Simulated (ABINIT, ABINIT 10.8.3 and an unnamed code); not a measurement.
# CaO (P6_3/mmc): Bethe-Salpeter spectra with ABINIT

Aim: the absorption spectrum of CaO (P6_3/mmc) with electron-hole interaction, and what each part of the kernel does.

Program: ABINIT 10.8.3 and the unnamed code. Level of theory: LDA and many-body steps on it, plane waves. Results are calculated unless marked as measured.

### 1. The structure

Symmetry: P6_3/mmc, No. 194, hexagonal system. Conventional cell: a = 3.992 Å, b = 3.992 Å, c = 4.785 Å, α = 90.00°, β = 90.00°, γ = 120.00°. Ca has 5 O at 2.30 to 2.39 Å nearest. O has 5 Ca at 2.30 to 2.39 Å nearest. Farther neighbours and most contacts between anions are not listed.

As a file:

```cif
data_structure
_symmetry_space_group_name_H-M 'P6_3/mmc'
_symmetry_Int_Tables_number 194
_cell_length_a 3.9920
_cell_length_b 3.9920
_cell_length_c 4.7848
_cell_angle_alpha 90.000
_cell_angle_beta 90.000
_cell_angle_gamma 120.000
_cell_volume 66.03
loop_
_atom_site_label
_atom_site_type_symbol
_atom_site_symmetry_multiplicity
_atom_site_Wyckoff_symbol
_atom_site_fract_x
_atom_site_fract_y
_atom_site_fract_z
_atom_site_occupancy
Ca1 Ca 2 d 0.33333 0.66667 0.75000 1
O1 O 2 c 0.33333 0.66667 0.25000 1
```

The cell and positions are those that the Materials Project relaxed with its own functionals (PBE, PBE+U or r2SCAN), kept fixed. This is not the form that CaO usually takes at ambient conditions.

### 2. Empty states on the mesh, 3×3×2 mesh, 52 bands

This step: ABINIT 10.8.3; DFT, LDA, plane waves, norm-conserving pseudopotentials.

The sums over transitions need many empty states on a uniform mesh; this step solves for them.

Contents of run.abi:

```
acell 3*1.0 Angstrom
rprim 
  3.991975824494 -0.000000000024 0.000000000000
  -1.995987912227 3.457152475317 0.000000000000
  0.000000000000 0.000000000000 4.784840010000
ntypat 2
znucl 20 8
natom 4
typat 1 1 2 2
xred 
  0.333333333333 0.666666666667 0.750000000000
  0.666666666667 0.333333333333 0.250000000000
  0.333333333333 0.666666666667 0.250000000000
  0.666666666667 0.333333333333 0.750000000000
pp_dirpath "pseudos"
pseudos "Ca.upf, O.upf"
ecut 36
ngkpt 3 3 2
nshiftk 1
shiftk 0 0 0
kptopt 1
chksymbreak 0
iscf -2
irdden 1
istwfk *1
nband 52
nbdbuf 4
tolwfr 1e-09
nstep 60
prtvol 0
indata_prefix "in"
outdata_prefix "out"
tmpdata_prefix "tmp"
```

Command:

```console
OMP_NUM_THREADS=1 mpirun -n 4 abinit run.abi > log
```

Numbers of over 12 decimals in the logs are rounded to 6 here.

Log:

```text
.Version 10.8.3 of ABINIT. v10.8.2 released Aug 2026.

 Symmetries : space group P6_3/m m c (#194); Bravais hP (primitive hexag.)
[... echo of the input left out ...]
== DATASET  1 ==================================================================
-   mpi_nproc: 4, omp_nthreads: 1 (-1 if OMP is not activated)

--- !DatasetInfo
iteration_state: {dtset: 1, }
dimensions: {natom: 4, nkpt: 6, mband: 52, nsppol: 1, nspinor: 1, nspden: 1, mpw: 4632, }
cutoff_energies: {ecut:  36.0, pawecutdg:  -1.0, }
[...]
0.71911    0.75130    0.77564    0.77564    0.90308    0.90308    0.91614    0.91614
   0.92159    0.96387    1.09456    1.11022    1.11022    1.12617    1.20022    1.21192
   1.23312    1.32714    1.32718    1.35310
 prteigrs : prtvol=0 or 1, do not print more k-points.

== END DATASET(S) ==============================================================
================================================================================

 -outvars: echo values of variables after computation  --------
            nband          52
             nkpt           6
          spgroup         194
 [... the other variables as echoed above ...]

 Calculation completed.
```

The job ended after 11 s (4 MPI ranks of Arm Neoverse V2, shared host; peak memory 0.28 GiB).

Numbers from this step:

| Item | Value |
| --- | --- |
| gap | 3.023 eV |
| k of the valence top | 0, 0, 0 |
| k of the conduction bottom | 0, 0, 0 |
| least direct gap | 3.023 eV |
| k points computed | 6 |
| lowest point of the top converged band, above the valence top | 27.56 eV |

On this mesh the gap is 3.023 eV.

The density comes from a self-consistent run that is not shown.

### 3. Screening, 3×3×2 mesh, 48 bands, screening to 98 eV

The RPA dielectric matrix is built and inverted for each q.

This step: RPA screening on LDA, plane waves, norm-conserving pseudopotentials.

Edit run.abi of step 2 so:

```diff
@@ -22,10 +22,11 @@
 chksymbreak 0
-iscf -2
-irdden 1
 istwfk *1
-nband 52
-nbdbuf 4
-tolwfr 1e-09
-nstep 60
-prtvol 0
+occopt 1
+irdwfk 1
+optdriver 3
+nband 48
+ecuteps 3.6
+inclvkb 2
+awtr 1
+symchi 1
 indata_prefix "in"
```

Log:

```text
.Version 10.8.3 of ABINIT. v10.8.2 released Aug 2026.

 Symmetries : space group P6_3/m m c (#194); Bravais hP (primitive hexag.)
[... echo of the input left out ...]
== DATASET  1 ==================================================================
-   mpi_nproc: 4, omp_nthreads: 1 (-1 if OMP is not activated)

--- !DatasetInfo
iteration_state: {dtset: 1, }
dimensions: {natom: 4, nkpt: 6, mband: 48, nsppol: 1, nspinor: 1, nspden: 1, mpw: 4632, }
cutoff_energies: {ecut:  36.0, pawecutdg:  -1.0, }
[...]
--------------------------------------------------------------------------------
[... chi0 elements left out ...]
 For q-point:  0.000010 0.000020 0.000030
  dielectric constant =   3.4442
  dielectric constant without local fields =   3.8123

  Average fulfillment of the sum rule on Im[epsilon] for q-point    1 :     35.88  [%]
[... wings left out ...]
  q-point number  2        q = ( 0.333333, 0.000000, 0.000000) [r.l.u.]
--------------------------------------------------------------------------------
[... chi0 elements left out ...]
  Average fulfillment of the sum rule on Im[epsilon] for q-point    2 :     47.79  [%]

 [... 4 further q-points ...]
```

Elapsed: 5.5 s, on 4 MPI ranks; peak memory 0.52 GiB; 22 s of CPU time.

Numbers from this step:

```
ε∞ with local fields, on this mesh, along the program's q direction : 3.444
the same without local fields                                       : 3.812
plasma frequency                                                    : 25.85 eV
plane waves in the screening matrix                                 : 157
```

Local fields lower ε∞ by 10 %. On a Γ-centred mesh this coarse the value itself is usually too large, while a short band sum pulls it down.

### 4. Self-energy, 3×3×2 mesh, 48 bands, screening to 98 eV

The self-energy is evaluated for the states that the input lists, and the levels follow from it, in one-shot runs by the linearised quasiparticle equation.

This step: G0W0 on LDA, plane waves, norm-conserving pseudopotentials.

Edit run.abi of step 3 so:

```diff
@@ -25,8 +25,15 @@
 irdwfk 1
-optdriver 3
+optdriver 4
 nband 48
+gwcalctyp 0
+ecutsigx 36
+symsigma 1
+nkptgw 1
+kptgw 
+  0.0000000000 0.0000000000 0.0000000000
+bdgw 
+  15 19
 ecuteps 3.6
-inclvkb 2
-awtr 1
-symchi 1
+irdscr 1
+ppmodel 1
 indata_prefix "in"
```

Log:

```text
.Version 10.8.3 of ABINIT. v10.8.2 released Aug 2026.

 Symmetries : space group P6_3/m m c (#194); Bravais hP (primitive hexag.)
[... echo of the input left out ...]
== DATASET  1 ==================================================================
-   mpi_nproc: 4, omp_nthreads: 1 (-1 if OMP is not activated)

--- !DatasetInfo
iteration_state: {dtset: 1, }
dimensions: {natom: 4, nkpt: 6, mband: 48, nsppol: 1, nspinor: 1, nspden: 1, mpw: 4632, }
cutoff_energies: {ecut:  36.0, pawecutdg:  -1.0, }
[...]
17   6.231  -8.815  -4.465  -2.991   0.853  -0.172  -7.656   1.159   7.390
       18   9.232 -13.968  -6.857  -3.525   0.838  -0.194 -10.964   3.004  12.237
       19   9.232 -13.968  -6.857  -3.525   0.838  -0.194 -10.964   3.004  12.237

== END DATASET(S) ==============================================================
================================================================================

 -outvars: echo values of variables after computation  --------
           etotal      0.0000000000E+00
            nband          48
             nkpt           6
          spgroup         194
 [... the other variables as echoed above ...]

 Calculation completed.
```

Run time: 2.5 s. Hardware: 4 MPI ranks; peak memory 0.14 GiB; 9.7 s of CPU time.

This step gave:

| Item | Value |
| --- | --- |
| G0W0 gap on the points computed | 4.527 eV |
| starting gap on the mesh | 3.023 eV |
| k of the valence top | 0, 0, 0 |
| k of the conduction bottom | 0, 0, 0 |
| least direct G0W0 gap on the computed points | 4.527 eV |

The gap on the mesh goes from 3.02 eV to 4.53 eV, a correction of +1.50 eV.

The gap opens by 1.504 eV; the next steps shift the empty bands rigidly by 1.504 eV.

### 5. Excitons

Optical absorption needs the electron-hole interaction, solved here in a basis of vertical transitions on the mesh.

This step: Bethe-Salpeter equation on LDA with a scissors shift, plane waves, norm-conserving pseudopotentials.

Edit run.abi of step 4 so:

```diff
@@ -25,15 +25,17 @@
 irdwfk 1
-optdriver 4
-nband 48
-gwcalctyp 0
-ecutsigx 36
-symsigma 1
-nkptgw 1
-kptgw 
-  0.0000000000 0.0000000000 0.0000000000
-bdgw 
-  15 19
+optdriver 99
+bs_calctype 1
+mbpt_sciss 1.504 eV
+bs_loband 11
+nband 22
+bs_exchange_term 1
+bs_coulomb_term 11
+bs_coupling 0
+bs_algorithm 1
+bs_freq_mesh 0 11 0.1 eV
+zcut 0.15 eV
 ecuteps 3.6
+ecutwfn 18
+inclvkb 2
 irdscr 1
-ppmodel 1
 indata_prefix "in"
```

Log:

```text
.Version 10.8.3 of ABINIT. v10.8.2 released Aug 2026.

 Symmetries : space group P6_3/m m c (#194); Bravais hP (primitive hexag.)
[... echo of the input left out ...]
== DATASET  1 ==================================================================
-   mpi_nproc: 4, omp_nthreads: 1 (-1 if OMP is not activated)

--- !DatasetInfo
iteration_state: {dtset: 1, }
dimensions: {natom: 4, nkpt: 6, mband: 22, nsppol: 1, nspinor: 1, nspden: 1, mpw: 1638, }
cutoff_energies: {ecut:  18.0, pawecutdg:  -1.0, }
electrons: {nelect:   3.20000000E+01, charge:   0.00000000E+00, occopt:   1.00000000E+00, tsmear:   1.00000000E-02, }

 Exciton: Calculation of dielectric properties by solving the Bethe-Salpeter equation
 in frequency domain and reciprocal space on a transitions basis set.
 Based on a program developed by L. Reining, V. Olevano, F. Sottile,
 S. Albrecht, and G. Onida. Incorporated in ABINIT by M. Giantomassi.

.Using double precision arithmetic ; gwpc =  8

[... cell and pseudopotentials left out ...]
--------------------------------------------------------------------------------

 ==== K-mesh for the wavefunctions ====
 Number of points in the irreducible wedge :     6
[... list of points left out ...]
 Together with 24 symmetry operations and time-reversal symmetry
 yields    18 points in the full Brillouin Zone.

 ==== Q-mesh for the screening function ====
 Number of points in the irreducible wedge :     6
[... list of points left out ...]
 Together with 24 symmetry operations and time-reversal symmetry
 yields    18 points in the full Brillouin Zone.

 vcoul_init : cutoff-mode = AUXILIARY_FUNCTION
 q-points for optical limit:   1
     1)      0.000010    0.000020    0.000030
 setmesh: FFT mesh size selected  =    24x   24x   30
          total number of points  =        17280

 ==== Fundamental parameters for the solution of the Bethe-Salpeter equation: ====
 Algorithm: Direct diagonalization.
 Dimension of the v, W matrices,  npweps  = 157
 Cutoff for the wavefunctions,    npwwfn  = 1607
 Number of k-points in the IBZ,   nkibz   = 6
 Highest empty band included,     nband   = 22
 === Spin UP ===
 Number of resonant transitions          648
 Lowest occupied state                   11
 Highest occupied state                  16
 Lowest unoccupied state                 17
 Highest unoccupied state                22
 Minimum frequency [eV]           Emin    =   0.00
 Maximum frequency [eV]           Emax    =  11.00
 Frequency step [eV]              dE      =   0.10
 Lorentzian broadening [eV]       eta     =   0.15
 RPA L0 with KS energies and KS wavefunctions
 Scissors operator energy [eV] =          1.50
 Local fields effects (v term) included
 Excitonic effects (W term) included
 Full W_GG' included
 W is read from an external SCR file
 Resonant-only calculation (Hermitian case)

 Calculating epsilon_Macro(q-->0,w), along the following directions:
 q = (  1.039771  0.000000  0.000000) [r.l.u.]
 q = (  0.000000  1.039771  0.000000) [r.l.u.]
 q = (  0.000000  0.000000  1.439085) [r.l.u.]
 q = (  1.200624 -0.600312  0.000000) [r.l.u.]
 q = ( -0.000000  1.039771  0.000000) [r.l.u.]
 q = (  0.000000  0.000000  1.439085) [r.l.u.]
 Number of electrons calculated from density =   31.9793; Expected =   32.0000
 average of density, n =  0.071763
 r_s =    1.4928
 omega_plasma =   25.8407 [eV]

. Writing resonant excitonic Hamiltonian on file out_BSR; file size=   0.00 [Gb].
 Direct diagonalization of the resonant excitonic Hamiltonian, Matrix size= 648
. Using LAPACK sequential version.
 Excitonic eigenvalues in eV up to n=   32
   3.47062   4.55386   4.57149   4.58264   4.58428   4.61855   4.61915   4.65125
   4.65210   4.70681   4.94140   4.94700   4.97410   4.97506   4.98955   4.99372
   4.99728   4.99888   5.35098   5.36952   5.37319   5.40623   5.40684   5.40840
   5.41012   5.41773   5.41981   5.47846   5.48601   5.51364   5.51768   5.57528

 First excitonic eigenvalue=    3.47 [eV]
 Last  excitonic eigenvalue=   12.28 [eV]

 GW  direct gap       4.53  0.00 [eV]
 EXC direct gap       3.47  0.00 [eV]
 EXC binding energy   1.06  0.00 [eV]

 Excitonic eigenvalues up to the GW energy gap [eV]
  1 (  3.47  0.00)

 Macroscopic dielectric function:
 omega [eV] <KS_RPA_nlf>  <GW_RPA_nlf>  <BSE>
   0.0000   2.6446   0.0000   2.3081   0.0000   2.6880   0.0000
   0.1000   2.6451   0.0016   2.3084   0.0007   2.6886   0.0017
   0.2000   2.6468   0.0033   2.3091   0.0015   2.6903   0.0034
   0.3000   2.6495   0.0049   2.3104   0.0022   2.6931   0.0051
   0.4000   2.6533   0.0066   2.3121   0.0030   2.6971   0.0068
   0.5000   2.6583   0.0083   2.3144   0.0038   2.7022   0.0086
   0.6000   2.6644   0.0101   2.3171   0.0045   2.7085   0.0104
   0.7000   2.6717   0.0120   2.3204   0.0053   2.7161   0.0123
   0.8000   2.6803   0.0139   2.3242   0.0061   2.7249   0.0143
   0.9000   2.6902   0.0159   2.3286   0.0070   2.7351   0.0163

 Writing KS-RPA macroscopic dielectric function without local fields to file: out_RPA_NLF_MDF
 Writing GW-RPA macroscopic dielectric function without local fields to file: out_GW_NLF_MDF
 Writing EXC Macroscopic dielectric function to file: out_EXC_MDF

== END DATASET(S) ==============================================================
================================================================================

 -outvars: echo values of variables after computation  --------
           etotal      0.0000000000E+00
            nband          22
             nkpt           6
          spgroup         194
 [... the other variables as echoed above ...]

 Calculation completed.
```

It took 13 s on 4 MPI ranks; peak memory 0.36 GiB; 51 s of CPU time.

Numbers from this step:

* direct gap of the transition levels: 4.527 eV
* transitions in the window: 648
* first strong exciton (over a fiftieth of the strongest listed): 3.471 eV
* lowest state: 3.471 eV
* binding of the lowest state below the direct gap: 1.056 eV
* Coulomb term of one mesh cell: 1.121 eV

The binding is 0.94 times the screened Coulomb term of one mesh cell (1.12 eV), so it is not shown settled.

The lowest state lies at 3.471 eV, 1.056 eV under the direct gap.

Lines within 3 meV are set at the lowest of them, and the highest group, which the list may cut short, is left out. Lines of the exciton spectrum (strongest = 100):

| position (eV) | lines merged | oscillator strength, relative |
| --- | --- | --- |
| 3.471 | 1 | 37 |
| 4.554 | 1 | 0.0 |
| 4.572 | 1 | 68 |
| 4.583 | 2 | 0.0 |
| 4.619 | 2 | 100 |
| 4.651 | 2 | 1.3 |
| 4.707 | 1 | 0.0 |
| 4.941 | 1 | 0.0 |
| 4.947 | 1 | 0.0 |
| 4.974 | 2 | 42 |
| 4.990 | 1 | 0.0 |

The ε₂ has structure finer than the step of the table below, so its rows give means over 0.5 eV, whole bins alone (the curve runs from 0 to 10.9 eV). Peaks (eV: height): BSE 3.50: 1.35, 4.60: 5.90, 5.40: 5.75, 6.00: 4.32, 6.60: 2.95, 7.70: 3.28, 8.70: 3.01; no electron-hole interaction 5.70: 3.34, 6.60: 3.25, 7.40: 4.38, 8.00: 4.80, 9.10: 4.31, 9.90: 3.88; Kohn-Sham, no shift 4.20: 3.32, 5.10: 3.25, 5.80: 4.39, 6.50: 4.81, 7.60: 4.28, 8.40: 3.87, 8.90: 2.35.

Mean over the three Cartesian directions of q; broadening 0.15 eV; transition window only. Limits: finite bands, cutoff and mesh; coarse k mesh; exciton not shown settled in the k mesh. Table of ε₂ by photon energy; means over each step:

| photon energy (eV) | BSE | no electron-hole interaction | Kohn-Sham, no shift |
| --- | --- | --- | --- |
| 0.5 | 0.00869 | 0.00376 | 0.00842 |
| 1.0 | 0.0186 | 0.00783 | 0.0182 |
| 1.5 | 0.0315 | 0.0125 | 0.0316 |
| 2.0 | 0.0513 | 0.0183 | 0.0553 |
| 2.5 | 0.0904 | 0.0261 | 0.135 |
| 3.0 | 0.251 | 0.0381 | 0.562 |
| 3.5 | 0.918 | 0.0605 | 0.353 |
| 4.0 | 0.663 | 0.138 | 1.72 |
| 4.5 | 3.58 | 0.564 | 1.63 |
| 5.0 | 2.89 | 0.355 | 2.28 |
| 5.5 | 4.28 | 1.71 | 3.03 |
| 6.0 | 3.71 | 1.65 | 4.00 |
| 6.5 | 2.49 | 2.27 | 4.03 |
| 7.0 | 2.12 | 3.02 | 1.60 |
| 7.5 | 2.10 | 4.01 | 3.06 |
| 8.0 | 1.95 | 4.04 | 1.93 |
| 8.5 | 2.12 | 1.61 | 2.87 |
| 9.0 | 1.72 | 3.06 | 2.02 |
| 9.5 | 1.27 | 1.92 | 1.13 |
| 10.0 | 0.611 | 2.88 | 0.550 |
| 10.5 | 0.278 | 2.03 | 0.150 |

### 6. Triplet (no exchange term)

Edit run.abi of step 5 so:

```diff
@@ -29,4 +29,4 @@
 bs_loband 11
-nband 22
-bs_exchange_term 1
+nband 19
+bs_exchange_term 0
 bs_coulomb_term 11
@@ -34,3 +34,3 @@
 bs_algorithm 1
-bs_freq_mesh 0 11 0.1 eV
+bs_freq_mesh 0 9 0.05 eV
 zcut 0.15 eV
```

Log:

```text
.Version 10.8.3 of ABINIT. v10.8.2 released Aug 2026.

 Symmetries : space group P6_3/m m c (#194); Bravais hP (primitive hexag.)
[... echo of the input left out ...]
== DATASET  1 ==================================================================
-   mpi_nproc: 4, omp_nthreads: 1 (-1 if OMP is not activated)

--- !DatasetInfo
iteration_state: {dtset: 1, }
dimensions: {natom: 4, nkpt: 6, mband: 19, nsppol: 1, nspinor: 1, nspden: 1, mpw: 1638, }
cutoff_energies: {ecut:  18.0, pawecutdg:  -1.0, }
electrons: {nelect:   3.20000000E+01, charge:   0.00000000E+00, occopt:   1.00000000E+00, tsmear:   1.00000000E-02, }

 Exciton: Calculation of dielectric properties by solving the Bethe-Salpeter equation
 in frequency domain and reciprocal space on a transitions basis set.
 Based on a program developed by L. Reining, V. Olevano, F. Sottile,
 S. Albrecht, and G. Onida. Incorporated in ABINIT by M. Giantomassi.

.Using double precision arithmetic ; gwpc =  8

[... cell and pseudopotentials left out ...]
--------------------------------------------------------------------------------

 ==== K-mesh for the wavefunctions ====
 Number of points in the irreducible wedge :     6
[... list of points left out ...]
 Together with 24 symmetry operations and time-reversal symmetry
 yields    18 points in the full Brillouin Zone.

 ==== Q-mesh for the screening function ====
 Number of points in the irreducible wedge :     6
[... list of points left out ...]
 Together with 24 symmetry operations and time-reversal symmetry
 yields    18 points in the full Brillouin Zone.

 vcoul_init : cutoff-mode = AUXILIARY_FUNCTION
 q-points for optical limit:   1
     1)      0.000010    0.000020    0.000030
 setmesh: FFT mesh size selected  =    24x   24x   30
[...]
q = (  0.000000  0.000000  1.439085) [r.l.u.]
 Number of electrons calculated from density =   31.9793; Expected =   32.0000
 average of density, n =  0.071763
 r_s =    1.4928
 omega_plasma =   25.8407 [eV]

. Writing resonant excitonic Hamiltonian on file out_BSR; file size=   0.00 [Gb].
 Direct diagonalization of the resonant excitonic Hamiltonian, Matrix size= 324
. Using LAPACK sequential version.
 Excitonic eigenvalues in eV up to n=   32
   3.46285   4.53091   4.54328   4.54388   4.56258   4.58983   4.59014   4.59109
   4.63080   4.63211   4.93584   4.93995   4.94262   4.94673   4.95000   4.95350
   4.98818   4.99298   5.28882   5.30061   5.30339   5.32352   5.32698   5.36811
   5.38711   5.40440   5.40567   5.41065   5.41224   5.48608   5.49269   5.50858

 First excitonic eigenvalue=    3.46 [eV]
 Last  excitonic eigenvalue=   10.00 [eV]

 GW  direct gap       4.53  0.00 [eV]
 EXC direct gap       3.46  0.00 [eV]
 EXC binding energy   1.06  0.00 [eV]

 Excitonic eigenvalues up to the GW energy gap [eV]
  1 (  3.46  0.00)

 Macroscopic dielectric function:
 omega [eV] <KS_RPA_nlf>  <GW_RPA_nlf>  <BSE>
   0.0000   2.2776   0.0000   1.9973   0.0000   2.3200   0.0000
   0.0500   2.2777   0.0007   1.9974   0.0003   2.3202   0.0008
   0.1000   2.2781   0.0015   1.9976   0.0006   2.3205   0.0015
[...]
0.4000   2.2855   0.0060   2.0008   0.0026   2.3282   0.0062
   0.4500   2.2876   0.0068   2.0017   0.0029   2.3304   0.0070

 Writing KS-RPA macroscopic dielectric function without local fields to file: out_RPA_NLF_MDF
 Writing GW-RPA macroscopic dielectric function without local fields to file: out_GW_NLF_MDF
 Writing EXC Macroscopic dielectric function to file: out_EXC_MDF

== END DATASET(S) ==============================================================
================================================================================

 -outvars: echo values of variables after computation  --------
           etotal      0.0000000000E+00
            nband          19
             nkpt           6
          spgroup         194
 [... the other variables as echoed above ...]

 Calculation completed.
```

The job ended after 5 s (4 MPI ranks; peak memory 0.34 GiB).

The lowest triplet lies at 3.463 eV; without spin-orbit coupling triplets are dark, so no spectrum is read.

(Continued in part 2 of 3.)

[Paths, hosts, dates, memory and timing lines, banners, echoed tables and standing remarks are left out of the program output.]

[Logs are printed without paths, hosts, clocks, repeated set-up lines and the standing remarks that a program may print on its own settings, such as how far it seeks lower states.]

[Runs of the session that timed out or met a known fault of the program may be left out.]

[Hosts, paths, dates, database ids (printed as entryN), source tags and the programs' standing remarks are cut or masked in the printed files.]

[G0W0 gaps are taken among the corrected bands and points alone; a level outside them can change the order at an edge.]

[Where the unnamed code stands beside ABINIT at settings called matched, ABINIT's density can come from a denser mesh and the files from another edition; pairs whose starting gaps differed by over 0.03 eV were left out, so agreement reads better than it is.]
